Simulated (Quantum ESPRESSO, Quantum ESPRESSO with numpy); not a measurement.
# CdBr2: electron mobility, acoustic against temperature, fitted and tested on a withheld row

The database entry behind the starting cell has ideal inner coordinates that were not refined, so it need not match the best structure at ambient conditions.

System: CdBr2, 1 Cd and 2 Br in the cell, space group R-3m. Cell as run: a = 6.501, b = 6.501, c = 6.501 Å, angles 35.1, 35.1, 35.1°, 3 atoms. From the study “CdBr2: polar coupling, polarons and model mobilities”.

Method: DFT LDA, scalar-relativistic, plane waves, GBRV ultrasoft pseudopotentials (Quantum ESPRESSO 7.5). Settings shared by all rows: cutoff 40 Ry, fixed occupations. The relaxation-time mobilities include in-scattering, computed again from the inputs after a first pass without it. The continuum model cannot tell whether a carrier traps itself on a few atoms, as holes do in many halides and oxides. Two models stand side by side: the polaron model dresses the carrier and counts polar modes alone, while the relaxation-time model keeps the bare mass and adds acoustic and impurity scattering, so their mobilities need not agree. Hellwarth's formula also reads low where kT is well under the phonon energy, by about 3kT/2ħω. These are closed-form models on parabolic, isotropic bands, good for trends.

Models at n = N_ionised = 1e16 cm^-3; no intervalley or optical deformation scattering.

Computed values, one withheld:

| temperature (K) | electron mobility, acoustic (cm²/Vs) |
| --- | --- |
| 100 | 115000 |
| 150 | 62600 |
| 200 | 40700 |
| 300 | ? |
| 400 | 14400 |
| 500 | 10300 |
| 700 | 6220 |

**Question.** Choose a law, fit it, and give the withheld electron mobility, acoustic (temperature = 300 K).

**Law.** Phonon-limited mobilities often follow a power of the temperature over a limited range, a straight line of ln μ against ln T. Only rows from 200 K up are used. In symbols, ln μ = c0 + c1 ln T, with electron mobility, acoustic in cm²/Vs.

**Fit.** Least squares on 4 rows: the means are 6.01388 for ln T and 9.5411 for ln μ; the sums about the means are Sxx = 0.841449 and Sxy = -1.26175. So c1 = Sxy/Sxx = -1.4995 and c0 = 9.5411 − c1 × 6.01388 = 18.559.

| temperature (K) | ln T | ln μ | computed | fit | computed − fit |
| --- | --- | --- | --- | --- | --- |
| 200 | 5.2983 | 10.6140 | 40700 | 40708.8 | -8.8 |
| 400 | 5.9915 | 9.5750 | 14400 | 14396.6 | 3.4 |
| 500 | 6.2146 | 9.2399 | 10300 | 10303.2 | -3.2 |
| 700 | 6.5511 | 8.7355 | 6220 | 6220.6 | -0.6 |

The exponent is c1 = -1.5, so μ goes as T^-1.5 over this range. This recovers the T^(−3/2) law that the deformation-potential formula has built in.

**Prediction.** At temperature = 300 K, ln T = 5.7038, the fit gives ln μ = 10.0062, so the law predicts 22162.4 cm²/Vs. The computed value is 22200 cm²/Vs, 37.6 above the prediction (0.2 % of it). The row lies between fitted rows, so this is an interpolation.

Wall times in the study that this comes from, which may hold more runs than are used here (LDA, CdBr2, 3 atoms, cutoff 40 Ry), on shared hosts:

| program | run | k-mesh | dense mesh | hardware | runs | wall time |
| --- | --- | --- | --- | --- | --- | --- |
| Quantum ESPRESSO's pw.x | SCF | 6×6×6 | – | 4 MPI ranks of Arm Neoverse V1 | 2 | 19 s each |
| Quantum ESPRESSO's pw.x | cell relaxation | 6×6×6 | – | 4 MPI ranks of Arm Neoverse V1 | 1 | 4.3 min |
| Quantum ESPRESSO's pw.x | states at fixed density | 12×12×12 | 12×12×12 | 4 MPI ranks of Arm Neoverse V1 | 1 | 90 s |
| Quantum ESPRESSO's pw.x | bands at fixed density | – | – | 4 MPI ranks of Arm Neoverse V1 | 10 | 3.6 to 97 s each |
| Quantum ESPRESSO's pw.x | relaxation of atoms | 6×6×6 | – | 4 MPI ranks of Arm Neoverse V1 | 6 | 57 s to 2.8 min each |
| Quantum ESPRESSO's ph.x | phonons by linear response | 6×6×6 | – | 4 MPI ranks of Arm Neoverse V1 | 1 | 7.7 min |
| Quantum ESPRESSO's dynmat.x | zone-centre modes, IR and Raman | 6×6×6 | – | 1 thread of Arm Neoverse V1 | 3 | 0.47 to 0.48 s each |

Each time is that of one step. Some steps read the files of earlier runs, which need not all be listed here.

[Hosts, paths, dates, database ids (printed as entryN), source tags and the programs' standing remarks are cut or masked in the printed files.]
